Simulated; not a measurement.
# The (100) face of CsCl-type ZnAg (slab Zn3Ag4): surface electronic structure, part 2 of 3

Wanted: the bands by layer, the work function or ionisation potential, and valence spectra of the (100) face of CsCl-type ZnAg (slab Zn3Ag4). Spin–orbit coupling is left out of the bands unless a step names it.

DFT, LDA, plane-wave PAW, default files, scalar-relativistic.

So far, work function, upper face (eV): step 3 (relaxation) 4.70.

## Step 4: Layer-resolved bands, DOS and potential

This is the main run. States are solved along the surface zone's path and weighed by where they lie along the normal, since photoemission sees the top layers.

Input file input.yaml:

```yaml
crystal:
  lattice:
    - [3.156, 0.0, 0.0]
    - [0.0, 3.156, 0.0]
    - [0.0, 0.0, 25.468]
  atoms:
    - { symbol: Ag, position: [1.0, 1.0, 0.6753781103] }
    - { symbol: Zn, position: [0.5, 0.5, 0.6224358802] }
    - { symbol: Ag, position: [1.0, 1.0, 0.561960107] }
    - { symbol: Zn, position: [0.5, 0.5, 0.5] }
    - { symbol: Ag, position: [1.0, 1.0, 0.438039893] }
    - { symbol: Zn, position: [0.5, 0.5, 0.3775641198] }
    - { symbol: Ag, position: [1.0, 1.0, 0.3246218897] }
kpoints:
  mp_grid: { grid: [12, 12, 1] }
scf:
  occupations: { method: fermi_dirac, width: 0.05 }
  n_extra_bands: 8
hamiltonian:
  xc: lda
  pseudopotentials: { kind: paw }
output:
  forces: true
  write_potential: true
  volumetric_format: []
  efg: { contact_densities: true }
  dos:
    projected: true
    de: 0.05
    e_range: [-30, 12]
    method: { smearing: { sigma: 0.15, scheme: gaussian } }
  eigenstates:
    kpoints:
      - [0.5, 0.5, 0.0]
      - [0.475, 0.475, 0.0]
      - [0.45, 0.45, 0.0]
      - [0.425, 0.425, 0.0]
      - [0.4, 0.4, 0.0]
      - [0.375, 0.375, 0.0]
      # [... 40 more points ...]
      - [0.5, 0.42857143, 0.0]
      - [0.5, 0.46428571, 0.0]
    e_range: [-8.0, 4.0]
    unfold:
      supercell_matrix: [[1, 0, 0], [0, 1, 0], [0, 0, 1]]
      layers:
        axis: 3
        edges: [0.167562, 0.407802, 0.416819, 0.583181, 0.592197, 0.832437]
```

Started as:

```sh
> dft run input.yaml --threads 4 --pin off --max-ram 12288MiB --backend cpu --events-out ev --progress --plain --runs-dir out
```

Numbers of over 12 decimals in the logs are rounded to 6 here.

What it wrote:

```text
[...]
Crystal: 7 atoms, lattice volume = 253.670 Å³
Basis set: ecut = 420 eV, 4997 PW (Γ)
Bands: 64, of which v1, the nominal top of the filled ones, is band 56 counted from 1 (55 counted from 0)
Symmetry: 16 space group operations
[...]
k-points: 28 of 144
[...]
SCF iter   1: F=—  HF=-39570.099397 eV  |F-HF|=—  |Δ(HF+E_count)|=         —  Δρ=7.23e-3  dr2=1.21e-1  ethr=1.77e-3  ⟨swp⟩=9.9  Hψ=8586  notcnv=0  defer=12
[...]
SCF iter   8: F=-39570.075221 eV  HF=-39570.075222 eV  |F-HF|=3.02e-8  |Δ(HF+E_count)|=   4.15e-8  Δρ=3.92e-6  dr2=2.58e-8  ethr=8.93e-11  ⟨swp⟩=11.3  Hψ=14146  notcnv=0
SCF 1 converged in 8 iterations: F = -39570.075221 eV  dr2 = 2.58e-8
[...]
SCF converged after 8 iterations
Free energy (F): -39570.075221 eV
[...]
Internal energy: -39570.062513 eV  (E = F + TS)
E sigma→0 (E₀):  -39570.068867 eV
Entropy (-TS):   -0.012708 eV (-1.815 meV/atom)
Fermi energy:    3.986911 eV
[...]
--- Forces (eV/Å), atoms counted from 1 ---
  atom   1  Ag    -0.00000000     0.00000000    -0.02735162
  atom   2  Zn     0.00000000     0.00000000    -0.03532389
  atom   3  Ag    -0.00000000     0.00000000    -0.51116333
  atom   4  Zn    -0.00000000    -0.00000000     0.00000000
  atom   5  Ag     0.00000000     0.00000000     0.51116333
  atom   6  Zn    -0.00000000     0.00000000     0.03532389
  atom   7  Ag     0.00000000     0.00000000     0.02735162
  max |Σ_I F_I| component: 1.04e-17 eV/Å
[...]
atom   1  Ag V_zz =    +4.398113   η = 0.0000   by run symmetry: allowed
            electrostatic potential = -7469.162989 V   contact ρ = 944560.364753 e/Å³
  atom   2  Zn V_zz =    -0.777647   η = 0.0000   by run symmetry: allowed
            electrostatic potential = -3937.882463 V   contact ρ = 165751.669206 e/Å³
  atom   3  Ag V_zz =    +0.039906   η = 0.0000   by run symmetry: allowed
            electrostatic potential = -7468.681058 V   contact ρ = 944561.011537 e/Å³
  atom   4  Zn V_zz =    +0.540347   η = 0.0000   by run symmetry: allowed
            electrostatic potential = -3937.832191 V   contact ρ = 165749.872637 e/Å³
  atom   5  Ag V_zz =    +0.039906   η = 0.0000   by run symmetry: allowed
            electrostatic potential = -7468.681058 V   contact ρ = 944561.011537 e/Å³
  atom   6  Zn V_zz =    -0.777647   η = 0.0000   by run symmetry: allowed
            electrostatic potential = -3937.882463 V   contact ρ = 165751.669206 e/Å³
  atom   7  Ag V_zz =    +4.398113   η = 0.0000   by run symmetry: allowed
            electrostatic potential = -7469.162989 V   contact ρ = 944560.364753 e/Å³
--- Band table (eV; the first three rows and the last of 28) ---
  k-point 0: bands = [... 52 lower, 0.1031, 0.1036, 1.5567, 2.4688, 4.4702, 6.7760, 8.0739, 8.6151, ... 4 higher]
  k-point 1: bands = [... 52 lower, 0.0717, 0.0739, 1.5924, 2.5875, 4.6093, 6.8907, 8.1953, 8.6661, ... 4 higher]
  k-point 2: bands = [... 52 lower, -0.0050, -0.0017, 1.7015, 2.9296, 4.9934, 6.8946, 7.2235, 7.9686, ... 4 higher]
  k-point 27: bands = [... 52 lower, 2.9874, 4.3851, 4.3851, 5.3456, 5.8238, 5.9279, 6.2289, 6.3312, ... 4 higher]
```

Elapsed: 22 s, on 4 threads of Arm Neoverse V1, shared host; peak memory 0.95 GiB.

Numbers from this step:

```
free energy                                    : -39570.0752 eV
energy at zero smearing                        : -39570.0689 eV
smearing term TS                               : 0.01271 eV
Fermi energy                                   : 3.987 eV
share of occupied states in no projected shell : 0.0247 of the occupied states in the window
DOS at the Fermi level                         : 1.577 states/eV/cell
work function, upper face                      : 4.642 eV
work function, lower face                      : 4.642 eV
```

A(k,E), total over k along the path and E. Zero: Fermi level.

Ten even steps from '0' (0.0 eV⁻¹) to '9' (23.6 eV⁻¹), each cell a mean:
```
000101110000000000000000000210
111101100000000000000000000111
211010000000000000001000000012
100000000000000000000000000001
000000000000000000000000000000
100000000000000000000000000000
000000000000000000100000000010
000000000000000000000000000100
100000000000000000001000001001
000000000000000000010010010110
000000000000000000000000101000
000000000000000000001111100000
000000000000000000000000000000
211000000000000000000001000112
223333334444444333444332223322
222234443332223344433333332222
222234445545554444333333332222
223333223332223332222222333322
222100000001110000001222211222
111221000000000000111110011111
333211110011111011111111111233
556799999888887888877777887655
```
Columns: k along the path (Å⁻¹) from 0 to 3.40; rows upwards: E (eV) from -7.7 to 3.28.

A(k,E), top over k along the path and E. Zero: Fermi level.

Ten even steps from '0' (0.0 eV⁻¹) to '9' (7.6 eV⁻¹), each cell a mean:
```
000101100000000000000000000110
111100100000000000000010000011
210010000000000000001000000012
000000000000000000000000000000
000000000000000000000000000000
100000000000000000000000000000
000000000000000000100000000010
000000000000000000000000000100
000000000000000000001000001000
000000000000000000000010010000
000000000000000000000000100000
000000000000000000000100000000
000000000000000000000000000000
222000000000000000000001000122
112343344555555445544433323211
121224542211111234322233432121
222223334444444433223322232222
223221111111111111111111123322
211000000000000000001111111112
001110000000000000011000000000
332111110001110001111111111233
556799999878887888766667887655
```
Columns: k along the path (Å⁻¹) from 0 to 3.40; rows upwards: E (eV) from -7.7 to 3.28.

A(k,E), middle over k along the path and E. Zero: Fermi level.

Ten even steps from '_' (0.0 eV⁻¹) to '@' (8.1 eV⁻¹), each cell a mean:
```
__..__..____....______________________________________::..__
........__..::________________________________________......
::......::__..__________________________________________..::
......__________________________________________________....
________________________________..____________________....__
________..__________________________________________________
______..____________________________________________________
____..______________________________________________________
::..________________________________..__..________________::
______________________________________..__________..__....__
________________________________________..______......______
________________________________________..::..::..__________
__________________________________________..________________
______________________________________________....__________
++++==::::::....::....::::::..........::::::::......::====++
::::::====------==++++++++++++++++++**++====----------::::::
::::::::==++%%**++++++******++++**##++++++++++++--==--::::::
..::--==++++++**####**++++++******++++====----==++++==--::..
==----::..__________..........________..::::------::------==
----------........______________........::::........::::----
------::..::::......................::::............::::----
******##@@@@@@@@@@@@%%%%%%%%%%%%##%%%%####%%%%%%%%%%##******
```
Columns: k along the path (Å⁻¹) from 0 to 3.40; rows upwards: E (eV) from -7.7 to 3.28.

Peaks of A(k,E) at the labelled points: for each region the eleven nearest the zero at most, each over 6 % of that point's highest, and the highest may be left out; weight and spread sum the levels within three half widths or 0.3 eV, so near peaks share levels. Peaks of the spectral function, the first 40 of 96 rows:

| point | weight on | E (eV) | A (1/eV) | weight near the peak | rms spread of levels (eV) |
| --- | --- | --- | --- | --- | --- |
| M | total | -3.68 | 7.928 | 6 | 0.202 |
| M | total | -3.48 | 13.36 | 3 | 0.088 |
| M | total | -1 | 12.79 | 2 | 0 |
| M | total | 0.4 | 12.8 | 2 | 0 |
| M | total | 1.36 | 6.595 | 1 | 0 |
| M | total | 1.84 | 7.941 | 2 | 0.052 |
| M | total | 1.94 | 8.046 | 2 | 0.052 |
| M | total | 2.26 | 9.327 | 3 | 0.048 |
| M | total | 2.34 | 14.29 | 3 | 0.048 |
| M | total | 2.68 | 6.72 | 1 | 0 |
| M | top | -4.32 | 3.766 | 0.576 | 0 |
| M | top | -3.9 | 2.81 | 0.696 | 0.114 |
| M | top | -3.68 | 2.388 | 1.695 | 0.174 |
| M | top | -3.48 | 6.481 | 1.291 | 0.078 |
| M | top | -1 | 2.732 | 0.426 | 0 |
| M | top | 0.4 | 4.431 | 0.694 | 0 |
| M | top | 1.84 | 2.731 | 0.723 | 0.052 |
| M | top | 1.94 | 2.928 | 0.723 | 0.052 |
| M | top | 2.34 | 4.276 | 0.763 | 0.039 |
| M | top | 2.68 | 2.397 | 0.362 | 0 |
| M | middle | -3.94 | 12.84 | 2.501 | 0.097 |
| M | middle | -3.68 | 2.866 | 2.504 | 0.098 |
| M | middle | -1 | 6.651 | 1.041 | 0 |
| M | middle | 0.4 | 3.454 | 0.537 | 0 |
| M | middle | 1.36 | 6.281 | 0.976 | 0 |
| M | middle | 1.84 | 1.977 | 0.426 | 0.051 |
| M | middle | 1.94 | 1.697 | 0.426 | 0.051 |
| M | middle | 2.24 | 5.373 | 1.589 | 0.122 |
| M | middle | 2.34 | 5.513 | 1.409 | 0.051 |
| M | middle | 2.68 | 1.62 | 0.228 | 0 |
| Γ | total | -5.1 | 25.45 | 6 | 0.113 |
| Γ | total | -4.78 | 17.28 | 3 | 0.024 |
| Γ | total | -4.42 | 10.1 | 4 | 0.141 |
| Γ | total | -4.38 | 10.2 | 4 | 0.141 |
| Γ | total | -4.12 | 16.8 | 7 | 0.154 |
| Γ | total | -4.04 | 17.1 | 6 | 0.099 |
| Γ | total | -3.88 | 14.75 | 6 | 0.099 |
| Γ | total | -2.44 | 6.237 | 1 | 0 |
| Γ | total | -1.52 | 6.422 | 1 | 0 |
| Γ | total | 0.48 | 6.364 | 1 | 0 |

The DOS has structure finer than the step of the table below, so its rows give means over 0.5 eV, whole bins alone (the curve runs from -11.2 to 3.33 eV). Peaks (eV: height): total -7.58: 52.9, -6.38: 9.08, -4.08: 24.7; Ag 4d -7.67: 3.86, -6.28: 4.78, -4.08: 23.1; Zn 3d -7.58: 48.0; Ag 5s -7.88: 0.962, -2.17: 1.09, -1.18: 0.982, 2.42: 1.21; Zn 4s -7.88: 1.10, -6.38: 1.84, -0.88: 0.495, 2.42: 0.737.

* holds the states left over by the projection beside any projected weight of its own, shared among the starred shells. Table of DOS by E, zero at the Fermi level; means over each step; values in states/eV/cell:

| E (eV) | total | Ag 4d | Zn 3d | Ag 5s | Zn 4s | Ag 5p* | Zn 4p* |
| --- | --- | --- | --- | --- | --- | --- | --- |
| -10.0 | 0 | 0 | 0 | 1.6e-5 | 1.2e-5 | 0 | 0 |
| -9.5 | 0.0993 | 2.0e-4 | 5.2e-4 | 0.0562 | 0.0417 | 4.2e-4 | 1.6e-4 |
| -9.0 | 0.432 | 0.00337 | 0.00605 | 0.237 | 0.183 | 0.00243 | 7.5e-4 |
| -8.5 | 0.970 | 0.0319 | 0.121 | 0.424 | 0.383 | 0.00743 | 0.00214 |
| -8.0 | 14.3 | 1.45 | 11.2 | 0.732 | 0.824 | 0.0302 | 0.0136 |
| -7.5 | 41.2 | 2.70 | 37.3 | 0.454 | 0.613 | 0.0655 | 0.0385 |
| -7.0 | 7.22 | 0.479 | 5.80 | 0.398 | 0.511 | 0.0222 | 0.0111 |
| -6.5 | 5.65 | 2.47 | 1.32 | 0.578 | 1.22 | 0.0399 | 0.0218 |
| -6.0 | 4.17 | 2.82 | 0.628 | 0.240 | 0.421 | 0.0386 | 0.0266 |
| -5.5 | 14.6 | 12.5 | 1.05 | 0.607 | 0.184 | 0.131 | 0.0952 |
| -5.0 | 18.8 | 17.1 | 0.882 | 0.447 | 0.128 | 0.130 | 0.0948 |
| -4.5 | 18.9 | 17.5 | 0.772 | 0.269 | 0.167 | 0.0810 | 0.0579 |
| -4.0 | 18.1 | 16.8 | 0.538 | 0.352 | 0.304 | 0.0684 | 0.0472 |
| -3.5 | 3.07 | 2.35 | 0.0496 | 0.292 | 0.312 | 0.0393 | 0.0266 |
| -3.0 | 1.25 | 0.477 | 0.0312 | 0.297 | 0.337 | 0.0626 | 0.0446 |
| -2.5 | 1.56 | 0.540 | 0.0235 | 0.626 | 0.246 | 0.0730 | 0.0530 |
| -2.0 | 2.13 | 0.591 | 0.0281 | 1.02 | 0.246 | 0.143 | 0.106 |
| -1.5 | 2.25 | 0.408 | 0.0294 | 0.938 | 0.377 | 0.288 | 0.214 |
| -1.0 | 2.12 | 0.280 | 0.0244 | 0.785 | 0.395 | 0.362 | 0.270 |
| -0.5 | 2.32 | 0.225 | 0.0226 | 0.739 | 0.404 | 0.531 | 0.397 |
| 0.0 | 1.76 | 0.145 | 0.0132 | 0.420 | 0.326 | 0.489 | 0.366 |
| 0.5 | 2.08 | 0.141 | 0.0153 | 0.483 | 0.358 | 0.616 | 0.462 |
| 1.0 | 1.47 | 0.0725 | 0.00691 | 0.311 | 0.328 | 0.432 | 0.324 |
| 1.5 | 1.77 | 0.0759 | 0.00926 | 0.438 | 0.300 | 0.542 | 0.407 |
| 2.0 | 2.39 | 0.131 | 0.0143 | 0.775 | 0.542 | 0.528 | 0.396 |
| 2.5 | 3.05 | 0.126 | 0.0153 | 0.974 | 0.666 | 0.727 | 0.545 |
| 3.0 | 2.59 | 0.0686 | 0.00916 | 0.571 | 0.416 | 0.873 | 0.654 |

This run's widths, added to any smearing of the DOS itself: Gaussian 0.2 eV, Lorentzian 0.1 eV. The intensity by binding energy, zero at the Fermi level; values in % of the maximum within 13 eV:

| binding energy (eV) | 21.2 eV | 60 eV | 1486.7 eV | 9251.7 eV |
| --- | --- | --- | --- | --- |
| -1.0 | 0.118 | 0.111 | 0.123 | 0.227 |
| -0.5 | 0.160 | 0.148 | 0.171 | 0.398 |
| 0.0 | 0.696 | 0.561 | 0.888 | 3.97 |
| 0.5 | 1.57 | 1.26 | 2.11 | 10.6 |
| 1.0 | 1.81 | 1.54 | 2.34 | 10.7 |
| 1.5 | 2.49 | 2.15 | 3.04 | 12.4 |
| 2.0 | 3.36 | 2.94 | 3.75 | 12.6 |
| 2.5 | 3.33 | 2.93 | 3.53 | 9.64 |
| 3.0 | 3.95 | 3.60 | 4.00 | 8.88 |
| 3.5 | 13.8 | 12.7 | 12.6 | 17.9 |
| 4.0 | 83.6 | 78.1 | 73.9 | 84.4 |
| 4.5 | 82.5 | 72.8 | 74.1 | 83.2 |
| 5.0 | 82.0 | 70.9 | 74.2 | 84.2 |
| 5.5 | 61.8 | 50.8 | 57.5 | 67.3 |
| 6.0 | 14.6 | 12.8 | 14.5 | 19.0 |
| 6.5 | 13.8 | 13.7 | 15.9 | 26.3 |
| 7.0 | 9.21 | 16.2 | 16.8 | 14.6 |
| 7.5 | 49.6 | 94.6 | 94.2 | 50.1 |
| 8.0 | 17.3 | 29.7 | 30.6 | 26.6 |
| 8.5 | 1.43 | 2.30 | 2.81 | 7.50 |
| 9.0 | 0.553 | 0.833 | 1.09 | 3.65 |
| 9.5 | 0.320 | 0.455 | 0.522 | 1.07 |
| 10.0 | 0.221 | 0.300 | 0.313 | 0.330 |
| 10.5 | 0.167 | 0.218 | 0.227 | 0.228 |
| 11.0 | 0.131 | 0.168 | 0.174 | 0.173 |

Maxima picked by a test of local sharpness, so broad peaks and shoulders can be missing; peaks within 0.45 eV of a curve's cut are left out. Valence peaks, by row:

| photon energy (eV) | binding energy (eV) | height (% of the maximum within 13 eV) | main shell | its share (%) |
| --- | --- | --- | --- | --- |
| 21.2 | 7.6 | 53.41 | Zn 3d | 71.31 |
| 21.2 | 6.3 | 20.67 | Ag 4d | 90.17 |
| 21.2 | 4.8 | 86.54 | Ag 4d | 98.92 |
| 21.2 | 4.15 | 100 | Ag 4d | 99.17 |
| 60 | 7.55 | 100 | Zn 3d | 88.09 |
| 60 | 6.3 | 19.35 | Ag 4d | 76.36 |
| 60 | 4.8 | 75.17 | Ag 4d | 97.31 |
| 60 | 4.15 | 92.97 | Ag 4d | 97.97 |
| 1487 | 7.6 | 100 | Zn 3d | 85.48 |
| 1487 | 6.3 | 22.43 | Ag 4d | 74.65 |
| 1487 | 4.8 | 78.05 | Ag 4d | 97.06 |
| 1487 | 4.15 | 88.56 | Ag 4d | 97.54 |
| 1487 | 2.2 | 4.239 | Ag 4d | 78.14 |
| 9252 | 7.6 | 55.14 | Zn 3d | 55.94 |
| 9252 | 6.35 | 33.61 | Ag 4d | 53.01 |
| 9252 | 4.85 | 88.06 | Ag 4d | 94.53 |
| 9252 | 4.15 | 100 | Ag 4d | 94.6 |
| 9252 | 2.15 | 13.29 | Ag 5s | 55.83 |
| 9252 | 1.6 | 12.65 | Ag 5s | 56.69 |
| 9252 | 0.5 | 10.76 | Ag 5s | 53.38 |

[end of part 2 of 3]

[Logs are printed without paths, hosts, clocks, repeated set-up lines and the standing remarks that a program may print on its own settings, such as how far it seeks lower states.]

[Hosts, paths, dates, database ids (printed as entryN), source tags and the programs' standing remarks are cut or masked in the printed files.]

[Maps of the electrostatic potential energy from the program leave out the sawtooth potential of an applied field or a dipole correction, so their vacuum need not be flat; work functions include it.]
